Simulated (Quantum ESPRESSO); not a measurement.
# GaP under uniaxial strain along [100], part 2 of 3

How do the gap, the valleys and the masses of GaP change under stress along [100]? The cell was relaxed beforehand at this level; its volume lies 3.2 % over that of the starting entry.

Quantum ESPRESSO 7.5; DFT PBE, spin-orbit coupling, plane waves, PseudoDojo fully relativistic norm-conserving pseudopotentials, table fr-pbe-0.4-standard.

So far, gap (eV): step 4 (band edges, strain +0 %) 1.53; step 6 (strain -0.005) 1.53; step 8 (strain 0.005) 1.50.

### Step 9. Cell, strain -1 %

The cell differs from the one that the last finished run ended in (a 3.890 → 3.907 Å, b 3.902 → 3.881 Å, c 3.902 → 3.882 Å, α 59.8 → 60.4°, β 60.1 → 59.8°, γ 60.1 → 59.8°).

Input file scf.in:

```
&control
   calculation = 'scf'
   prefix = 'x'
   outdir = './tmp'
   pseudo_dir = './pseudo'
   tprnfor = .true.
   tstress = .true.
/
&system
   ibrav = 0
   nat = 2
   ntyp = 2
   ecutwfc = 80.0
   occupations = 'smearing'
   smearing = 'gaussian'
   degauss = 0.001
   noncolin = .true.
   lspinorb = .true.
/
&electrons
   conv_thr = 1.0d-10
   mixing_beta = 0.7
   electron_maxstep = 100
/
ATOMIC_SPECIES
 Ga     69.7230  Ga.upf
 P      30.9738  P.upf
CELL_PARAMETERS angstrom
     0.000000000    2.763044179    2.762690658
     2.726451355    0.000000000    2.762690658
     2.726451355    2.763044179    0.000000000
ATOMIC_POSITIONS crystal
 Ga     0.000000000   0.000000000   0.000000000
 P      0.750000000   0.750000000   0.750000000
K_POINTS automatic
 6 6 6 0 0 0
```

The run is started by

```console
> OMP_NUM_THREADS=1 mpirun -n 4 pw.x -nk 4 -in scf.in > scf.out
```

What it wrote:

```text
[banner, memory and clock lines left out]
Program PWSCF v.7.5

     Message from routine setup:
     using ibrav=0 with symmetry is DISCOURAGED, use correct ibrav instead

     G-vector sticks info

     bravais-lattice index     =            0
     lattice parameter (alat)  =       7.3837  a.u.
     unit-cell volume          =     280.8953 (a.u.)^3
     number of atoms/cell      =            2
     number of atomic types    =            2
[...]
Total force =     0.000000     Total SCF correction =     0.000000

     Computing stress (Cartesian axis) and pressure

          total   stress  (Ry/bohr**3)                   (kbar)     P=        3.10
   0.00006394  -0.00000000   0.00000000            9.41       -0.00        0.00
  -0.00000000  -0.00000067   0.00000000           -0.00       -0.10        0.00
  -0.00000000  -0.00000000  -0.00000000           -0.00       -0.00       -0.00

     XML data file, charge density, pseudopotentials, collected wavefunctions
[key lines of the parts left out:]
!    total energy              =    -166.83278646 Ry
the Fermi energy is     8.2416 ev
convergence has been achieved in   8 iterations
```

It took 40 s on 4 MPI ranks of Intel Xeon at 2.70GHz, shared host; peak memory 0.16 GiB.

With a free strain of +0.33 % and +0.32 %, built into this cell, the stress on the free axes is gone.

### Step 10. Band edges, strain -1 %

Input file bands.in:

```
&control
  verbosity = 'high'
   calculation = 'bands'
   prefix = 'x'
   outdir = './tmp'
   pseudo_dir = './pseudo'
/
&system
  nbnd = 34
   ibrav = 0
   nat = 2
   ntyp = 2
   ecutwfc = 80.0
   occupations = 'smearing'
   smearing = 'gaussian'
   degauss = 0.001
   noncolin = .true.
   lspinorb = .true.
/
&electrons
  diago_full_acc = .true.
  diago_thr_init = 1.0d-9
   conv_thr = 1.0d-10
   mixing_beta = 0.7
   electron_maxstep = 100
/
ATOMIC_SPECIES
 Ga     69.7230  Ga.upf
 P      30.9738  P.upf
CELL_PARAMETERS angstrom
     0.000000000    2.763044179    2.762690658
     2.726451355    0.000000000    2.762690658
     2.726451355    2.763044179    0.000000000
ATOMIC_POSITIONS crystal
 Ga     0.000000000   0.000000000   0.000000000
 P      0.750000000   0.750000000   0.750000000
K_POINTS crystal
 212
   0.000000000  0.000000000  0.000000000 1
   0.000000000  0.003471426  0.003471426 1
   0.003518017  0.000000000  0.003518017 1
   0.003517567  0.003517567  0.000000000 1
   0.002487614  0.002454669  0.004942282 1
  -0.002487614  0.002454669 -0.000032945 1
   0.002487295  0.004941964  0.002454669 1
  -0.002487295 -0.000032627  0.002454669 1
      [... 204 more points cut here ...]
```

The run is started by

```console
> OMP_NUM_THREADS=1 mpirun -n 4 pw.x -nk 4 -in bands.in > bands.out
```

What it wrote:

```text
[banner, memory and clock lines left out]
Program PWSCF v.7.5

     Atomic positions and unit cell read from directory:
     ./tmp/x.save/

     Message from routine setup:
     using ibrav=0 with symmetry is DISCOURAGED, use correct ibrav instead

     G-vector sticks info

     bravais-lattice index     =            0
     lattice parameter (alat)  =       7.3837  a.u.
     unit-cell volume          =     280.8953 (a.u.)^3
     number of atoms/cell      =            2
     number of atomic types    =            2
     number of electrons       =        18.00
[...]
k = 0.0050-0.0000-0.0000 (  3431 PWs)   bands (ev):

[...]
19.5037  19.5037

          k =-0.0000 0.0050 0.0000 (  3431 PWs)   bands (ev):

[...]
19.5041  19.5047

          k =-0.0000 0.0000 0.0050 (  3431 PWs)   bands (ev):

[...]
19.5039  19.5046

     [... levels at further points cut ...]
          k = 0.0108-0.0108-0.0108 (  3434 PWs)   bands (ev):

[...]
7.3081   7.3082   8.8819   8.8820  11.0434  11.0492  11.2019  11.2076
    11.2227  11.2228  15.9662  15.9662  16.8199  16.8211  17.0474  17.0489
    19.5077  19.5099

     XML data file, pseudopotentials, collected wavefunctions
```

Wall time 3.4 min (4 MPI ranks); peak memory 0.14 GiB; 14 min of CPU time.

Principal masses from central differences at 0.008 and 0.03 1/Å; none where several bands meet, where no mass tensor could be fitted or where the gap at the point is too small for a parabola; 0.04 and 0.08 1/Å away from Γ, extrapolated to zero step, since the plane-wave count jumps with k; none for the valence maximum, since another band lies close below it and the curvature changes within a few kT or between the two step lengths. Band extrema:

```tsv
band	point	k1	k2	k3	valleys in the zone	degeneracy	E - E_VBM (eV)	direct gap there (eV)	m1 (m_e)	m2 (m_e)	m3 (m_e)	DOS mass of one valley (m_e)	conductivity mass (m_e)	non-parabolicity (1/eV)
conduction	Γ	0	0	0	1	2	1.527	1.527	0.1	0.101	0.101	0.101	0.101	0.84
conduction	(0,0.5,0)	0	0.5	0	4	2	1.52	2.596	0.13	0.138	1.79	0.317	0.193	-
conduction	(0,0.42,0.42)	0	0.4235	0.4235	2	2	1.498	4.098	0.233	0.233	0.973	0.375	0.312	-
valence	Γ	0	0	0	1	2	0	1.527	-	-	-	-	-	-
```

The gap is 1.498 eV, -31 meV against the first member of the series.

### Step 11. Cell, strain +1 %

The cell differs from the one that the last finished run ended in (a 3.907 → 3.884 Å, b 3.881 → 3.909 Å, c 3.882 → 3.909 Å, α 60.4 → 59.6°, β 59.8 → 60.2°, γ 59.8 → 60.2°).

scf.in: that of step 9 with these lines changed.

```diff
@@ -28,5 +28,5 @@
 CELL_PARAMETERS angstrom
-     0.000000000    2.763044179    2.762690658
-     2.726451355    0.000000000    2.762690658
-     2.726451355    2.763044179    0.000000000
+     0.000000000    2.746677637    2.746445020
+     2.781531181    0.000000000    2.746445020
+     2.781531181    2.746677637    0.000000000
 ATOMIC_POSITIONS crystal
```

The run is started by

```console
> OMP_NUM_THREADS=1 mpirun -n 4 pw.x -nk 4 -in scf.in > scf.out
```

What it wrote:

```text
[banner, memory and clock lines left out]
Program PWSCF v.7.5

     Message from routine setup:
     using ibrav=0 with symmetry is DISCOURAGED, use correct ibrav instead

     G-vector sticks info

     bravais-lattice index     =            0
     lattice parameter (alat)  =       7.3401  a.u.
     unit-cell volume          =     283.1973 (a.u.)^3
     number of atoms/cell      =            2
     number of atomic types    =            2
[...]
Total force =     0.000000     Total SCF correction =     0.000000

     Computing stress (Cartesian axis) and pressure

          total   stress  (Ry/bohr**3)                   (kbar)     P=       -3.11
  -0.00006386   0.00000000  -0.00000000           -9.39        0.00       -0.00
   0.00000000  -0.00000003   0.00000000            0.00       -0.00        0.00
  -0.00000000   0.00000000   0.00000037           -0.00        0.00        0.05

     XML data file, charge density, pseudopotentials, collected wavefunctions
[key lines of the parts left out:]
!    total energy              =    -166.83279582 Ry
the Fermi energy is     8.1104 ev
convergence has been achieved in   9 iterations
```

It took 50 s on 4 MPI ranks; peak memory 0.17 GiB; 3.3 min of CPU time.

With a free strain of -0.27 % and -0.27 %, built into this cell, the stress on the free axes is gone.

### Step 12. Band edges, strain +1 %

Input file bands.in:

```
&control
  verbosity = 'high'
   calculation = 'bands'
   prefix = 'x'
   outdir = './tmp'
   pseudo_dir = './pseudo'
/
&system
  nbnd = 34
   ibrav = 0
   nat = 2
   ntyp = 2
   ecutwfc = 80.0
   occupations = 'smearing'
   smearing = 'gaussian'
   degauss = 0.001
   noncolin = .true.
   lspinorb = .true.
/
&electrons
  diago_full_acc = .true.
  diago_thr_init = 1.0d-9
   conv_thr = 1.0d-10
   mixing_beta = 0.7
   electron_maxstep = 100
/
ATOMIC_SPECIES
 Ga     69.7230  Ga.upf
 P      30.9738  P.upf
CELL_PARAMETERS angstrom
     0.000000000    2.746677637    2.746445020
     2.781531181    0.000000000    2.746445020
     2.781531181    2.746677637    0.000000000
ATOMIC_POSITIONS crystal
 Ga     0.000000000   0.000000000   0.000000000
 P      0.750000000   0.750000000   0.750000000
K_POINTS crystal
 265
   0.000000000  0.000000000  0.000000000 1
   0.000000000  0.003541555  0.003541555 1
   0.003497179  0.000000000  0.003497179 1
   0.003496882  0.003496882  0.000000000 1
   0.002472879  0.002504258  0.004977137 1
  -0.002472879  0.002504258  0.000031379 1
   0.002472669  0.004976927  0.002504258 1
  -0.002472669  0.000031589  0.002504258 1
      [... 257 more points cut here ...]
```

The run is started by

```console
> OMP_NUM_THREADS=1 mpirun -n 4 pw.x -nk 4 -in bands.in > bands.out
```

What it wrote:

```text
[banner, memory and clock lines left out]
Program PWSCF v.7.5

     Atomic positions and unit cell read from directory:
     ./tmp/x.save/

     Message from routine setup:
     using ibrav=0 with symmetry is DISCOURAGED, use correct ibrav instead

     G-vector sticks info

     bravais-lattice index     =            0
     lattice parameter (alat)  =       7.3401  a.u.
     unit-cell volume          =     283.1973 (a.u.)^3
     number of atoms/cell      =            2
     number of atomic types    =            2
     number of electrons       =        18.00
[...]
k = 0.0049-0.0000 0.0000 (  3455 PWs)   bands (ev):

[...]
19.2861  19.2861

          k = 0.0000 0.0049-0.0000 (  3455 PWs)   bands (ev):

[...]
19.2845  19.2849

          k = 0.0000-0.0000 0.0049 (  3455 PWs)   bands (ev):

[...]
19.2845  19.2849

     [... levels at further points cut ...]
          k = 0.0286-0.0286 0.5685 (  3414 PWs)   bands (ev):

[...]
4.7358   4.7392   8.8406   8.8443   9.5209   9.5231  16.0301  16.0889
    16.2997  16.3567  17.3567  17.3604  18.9863  18.9883  20.8302  20.8622
    21.1623  21.1929

     XML data file, pseudopotentials, collected wavefunctions
```

The job ended after 3.4 min (4 MPI ranks; peak memory 0.14 GiB).

Principal masses from central differences at 0.008 and 0.03 1/Å; none where several bands meet, where no mass tensor could be fitted or where the gap at the point is too small for a parabola; 0.04 and 0.08 1/Å away from Γ, extrapolated to zero step, since the plane-wave count jumps with k; none for the valence maximum, since another band lies close below it and the curvature changes within a few kT or between the two step lengths. Band extrema:

```tsv
band	point	k1	k2	k3	valleys in the zone	degeneracy	E - E_VBM (eV)	direct gap there (eV)	m1 (m_e)	m2 (m_e)	m3 (m_e)	DOS mass of one valley (m_e)	conductivity mass (m_e)	non-parabolicity (1/eV)
conduction	Γ	0	0	0	1	2	1.471	1.471	0.097	0.097	0.098	0.0973	0.0973	0.85
conduction	(0,0.5,0)	0	0.5	0	4	2	1.506	2.562	0.13	0.137	1.78	0.316	0.193	-
conduction	(0,0.43,0.43)	0	0.4279	0.4279	2	2	1.669	4.131	0.233	0.233	1.06	0.386	0.314	-
valence	Γ	0	0	0	1	2	0	1.471	-	-	-	-	-	-
conduction	(0.42,0.42,0)	0.4222	0.4222	0	4	2	1.561	4.087	0.232	0.234	0.985	0.377	0.312	-
```

The gap is 1.471 eV, -58 meV against the first member of the series.

### Step 13. Cell, strain -2 %

The cell differs from the one that the last finished run ended in (a 3.884 → 3.919 Å, b 3.909 → 3.868 Å, c 3.909 → 3.869 Å, α 59.6 → 60.9°, β 60.2 → 59.6°, γ 60.2 → 59.6°).

scf.in: that of step 11 with these lines changed.

```diff
@@ -28,5 +28,5 @@
 CELL_PARAMETERS angstrom
-     0.000000000    2.746677637    2.746445020
-     2.781531181    0.000000000    2.746445020
-     2.781531181    2.746677637    0.000000000
+     0.000000000    2.771660613    2.771152947
+     2.698911443    0.000000000    2.771152947
+     2.698911443    2.771660613    0.000000000
 ATOMIC_POSITIONS crystal
```

The run is started by

```console
> OMP_NUM_THREADS=1 mpirun -n 4 pw.x -nk 4 -in scf.in > scf.out
```

What it wrote:

```text
[banner, memory and clock lines left out]
Program PWSCF v.7.5

     Message from routine setup:
     using ibrav=0 with symmetry is DISCOURAGED, use correct ibrav instead

     G-vector sticks info

     bravais-lattice index     =            0
     lattice parameter (alat)  =       7.4065  a.u.
     unit-cell volume          =     279.7794 (a.u.)^3
     number of atoms/cell      =            2
     number of atomic types    =            2
[...]
Total force =     0.000000     Total SCF correction =     0.000000

     Computing stress (Cartesian axis) and pressure

          total   stress  (Ry/bohr**3)                   (kbar)     P=        6.14
   0.00012527  -0.00000000  -0.00000000           18.43       -0.00       -0.00
   0.00000000  -0.00000051   0.00000000            0.00       -0.08        0.00
   0.00000000  -0.00000000   0.00000048            0.00       -0.00        0.07

     XML data file, charge density, pseudopotentials, collected wavefunctions
[key lines of the parts left out:]
!    total energy              =    -166.83251387 Ry
the Fermi energy is     8.3042 ev
convergence has been achieved in   8 iterations
```

Wall time 53 s (4 MPI ranks); peak memory 0.16 GiB; 3.5 min of CPU time.

With a free strain of +0.64 % and +0.62 %, built into this cell, the stress on the free axes is gone.

### Step 14. Band edges, strain -2 %

Input file bands.in:

```
&control
  verbosity = 'high'
   calculation = 'bands'
   prefix = 'x'
   outdir = './tmp'
   pseudo_dir = './pseudo'
/
&system
  nbnd = 34
   ibrav = 0
   nat = 2
   ntyp = 2
   ecutwfc = 80.0
   occupations = 'smearing'
   smearing = 'gaussian'
   degauss = 0.001
   noncolin = .true.
   lspinorb = .true.
/
&electrons
  diago_full_acc = .true.
  diago_thr_init = 1.0d-9
   conv_thr = 1.0d-10
   mixing_beta = 0.7
   electron_maxstep = 100
/
ATOMIC_SPECIES
 Ga     69.7230  Ga.upf
 P      30.9738  P.upf
CELL_PARAMETERS angstrom
     0.000000000    2.771660613    2.771152947
     2.698911443    0.000000000    2.771152947
     2.698911443    2.771660613    0.000000000
ATOMIC_POSITIONS crystal
 Ga     0.000000000   0.000000000   0.000000000
 P      0.750000000   0.750000000   0.750000000
K_POINTS crystal
 212
   0.000000000  0.000000000  0.000000000 1
   0.000000000  0.003436361  0.003436361 1
   0.003528988  0.000000000  0.003528988 1
   0.003528342  0.003528342  0.000000000 1
   0.002495371  0.002429874  0.004925245 1
  -0.002495371  0.002429874 -0.000065497 1
   0.002494914  0.004924788  0.002429874 1
  -0.002494914 -0.000065040  0.002429874 1
      [... 204 more points cut here ...]
```

The run is started by

```console
> OMP_NUM_THREADS=1 mpirun -n 4 pw.x -nk 4 -in bands.in > bands.out
```

What it wrote:

```text
[banner, memory and clock lines left out]
Program PWSCF v.7.5

     Atomic positions and unit cell read from directory:
     ./tmp/x.save/

     Message from routine setup:
     using ibrav=0 with symmetry is DISCOURAGED, use correct ibrav instead

     G-vector sticks info

     bravais-lattice index     =            0
     lattice parameter (alat)  =       7.4065  a.u.
     unit-cell volume          =     279.7794 (a.u.)^3
     number of atoms/cell      =            2
     number of atomic types    =            2
     number of electrons       =        18.00
[...]
k = 0.0050 0.0000-0.0000 (  3415 PWs)   bands (ev):

[...]
19.4557  19.4558

          k = 0.0000 0.0050-0.0000 (  3415 PWs)   bands (ev):

[...]
19.4564  19.4570

          k =-0.0000 0.0000 0.0050 (  3415 PWs)   bands (ev):

[...]
19.4560  19.4567

     [... levels at further points cut ...]
          k = 0.0108-0.0108-0.0108 (  3414 PWs)   bands (ev):

[...]
7.3983   7.3983   8.9610   8.9611  11.0903  11.1020  11.2476  11.2588
    11.2863  11.2864  16.0317  16.0317  16.7623  16.7636  17.2099  17.2116
    19.4627  19.4651

     XML data file, pseudopotentials, collected wavefunctions
```

Run time: 4.7 min. Hardware: 4 MPI ranks; peak memory 0.14 GiB; 19 min of CPU time.

Principal masses from central differences at 0.008 and 0.03 1/Å; none where several bands meet, where no mass tensor could be fitted or where the gap at the point is too small for a parabola; 0.04 and 0.08 1/Å away from Γ, extrapolated to zero step, since the plane-wave count jumps with k. Band extrema:

```tsv
band	point	k1	k2	k3	valleys in the zone	degeneracy	E - E_VBM (eV)	direct gap there (eV)	m1 (m_e)	m2 (m_e)	m3 (m_e)	DOS mass of one valley (m_e)	conductivity mass (m_e)	non-parabolicity (1/eV)
conduction	Γ	0	0	0	1	2	1.515	1.515	0.101	0.103	0.103	0.102	0.102	0.84
conduction	(0,0.5,0)	0	0.5	0	4	2	1.481	2.557	0.127	0.142	1.77	0.317	0.194	-
conduction	(0,0.42,0.42)	0	0.4216	0.4216	2	2	1.375	4.079	0.233	0.233	0.943	0.371	0.311	-
valence	Γ	0	0	0	1	2	0	1.515	0.102	0.353	0.353	0.233	0.194	6.5
```

The gap is 1.375 eV, -155 meV against the first member of the series.

### Step 15. Cell, strain +2 %

The cell differs from the one that the last finished run ended in (a 3.919 → 3.873 Å, b 3.868 → 3.923 Å, c 3.869 → 3.923 Å, α 60.9 → 59.2°, β 59.6 → 60.4°, γ 59.6 → 60.4°).

scf.in: that of step 13 with these lines changed.

```diff
@@ -28,5 +28,5 @@
 CELL_PARAMETERS angstrom
-     0.000000000    2.771660613    2.771152947
-     2.698911443    0.000000000    2.771152947
-     2.698911443    2.771660613    0.000000000
+     0.000000000    2.739014079    2.738672454
+     2.809071093    0.000000000    2.738672454
+     2.809071093    2.739014079    0.000000000
 ATOMIC_POSITIONS crystal
```

The run is started by

```console
> OMP_NUM_THREADS=1 mpirun -n 4 pw.x -nk 4 -in scf.in > scf.out
```

What it wrote:

```text
[banner, memory and clock lines left out]
Program PWSCF v.7.5

     Message from routine setup:
     using ibrav=0 with symmetry is DISCOURAGED, use correct ibrav instead

     G-vector sticks info

     bravais-lattice index     =            0
     lattice parameter (alat)  =       7.3195  a.u.
     unit-cell volume          =     284.3961 (a.u.)^3
     number of atoms/cell      =            2
     number of atomic types    =            2
[...]
Total force =     0.000000     Total SCF correction =     0.000000

     Computing stress (Cartesian axis) and pressure

          total   stress  (Ry/bohr**3)                   (kbar)     P=       -6.36
  -0.00013040   0.00000000  -0.00000000          -19.18        0.00       -0.00
   0.00000000   0.00000011  -0.00000000            0.00        0.02       -0.00
  -0.00000000  -0.00000000   0.00000067           -0.00       -0.00        0.10

     XML data file, charge density, pseudopotentials, collected wavefunctions
[key lines of the parts left out:]
!    total energy              =    -166.83252645 Ry
the Fermi energy is     8.0408 ev
convergence has been achieved in   9 iterations
```

Run time: 62 s. Hardware: 4 MPI ranks; peak memory 0.17 GiB; 4.1 min of CPU time.

With a free strain of -0.54 % and -0.56 %, built into this cell, the stress on the free axes is gone.

(Continued in part 3 of 3.)

[Launcher and loader lines and one remark on files are left out of these logs.]

[Logs are printed without paths, hosts, clocks, repeated set-up lines and the standing remarks that a program may print on its own settings, such as how far it seeks lower states.]

[Hosts, paths, dates, database ids (printed as entryN), source tags and the programs' standing remarks are cut or masked in the printed files.]
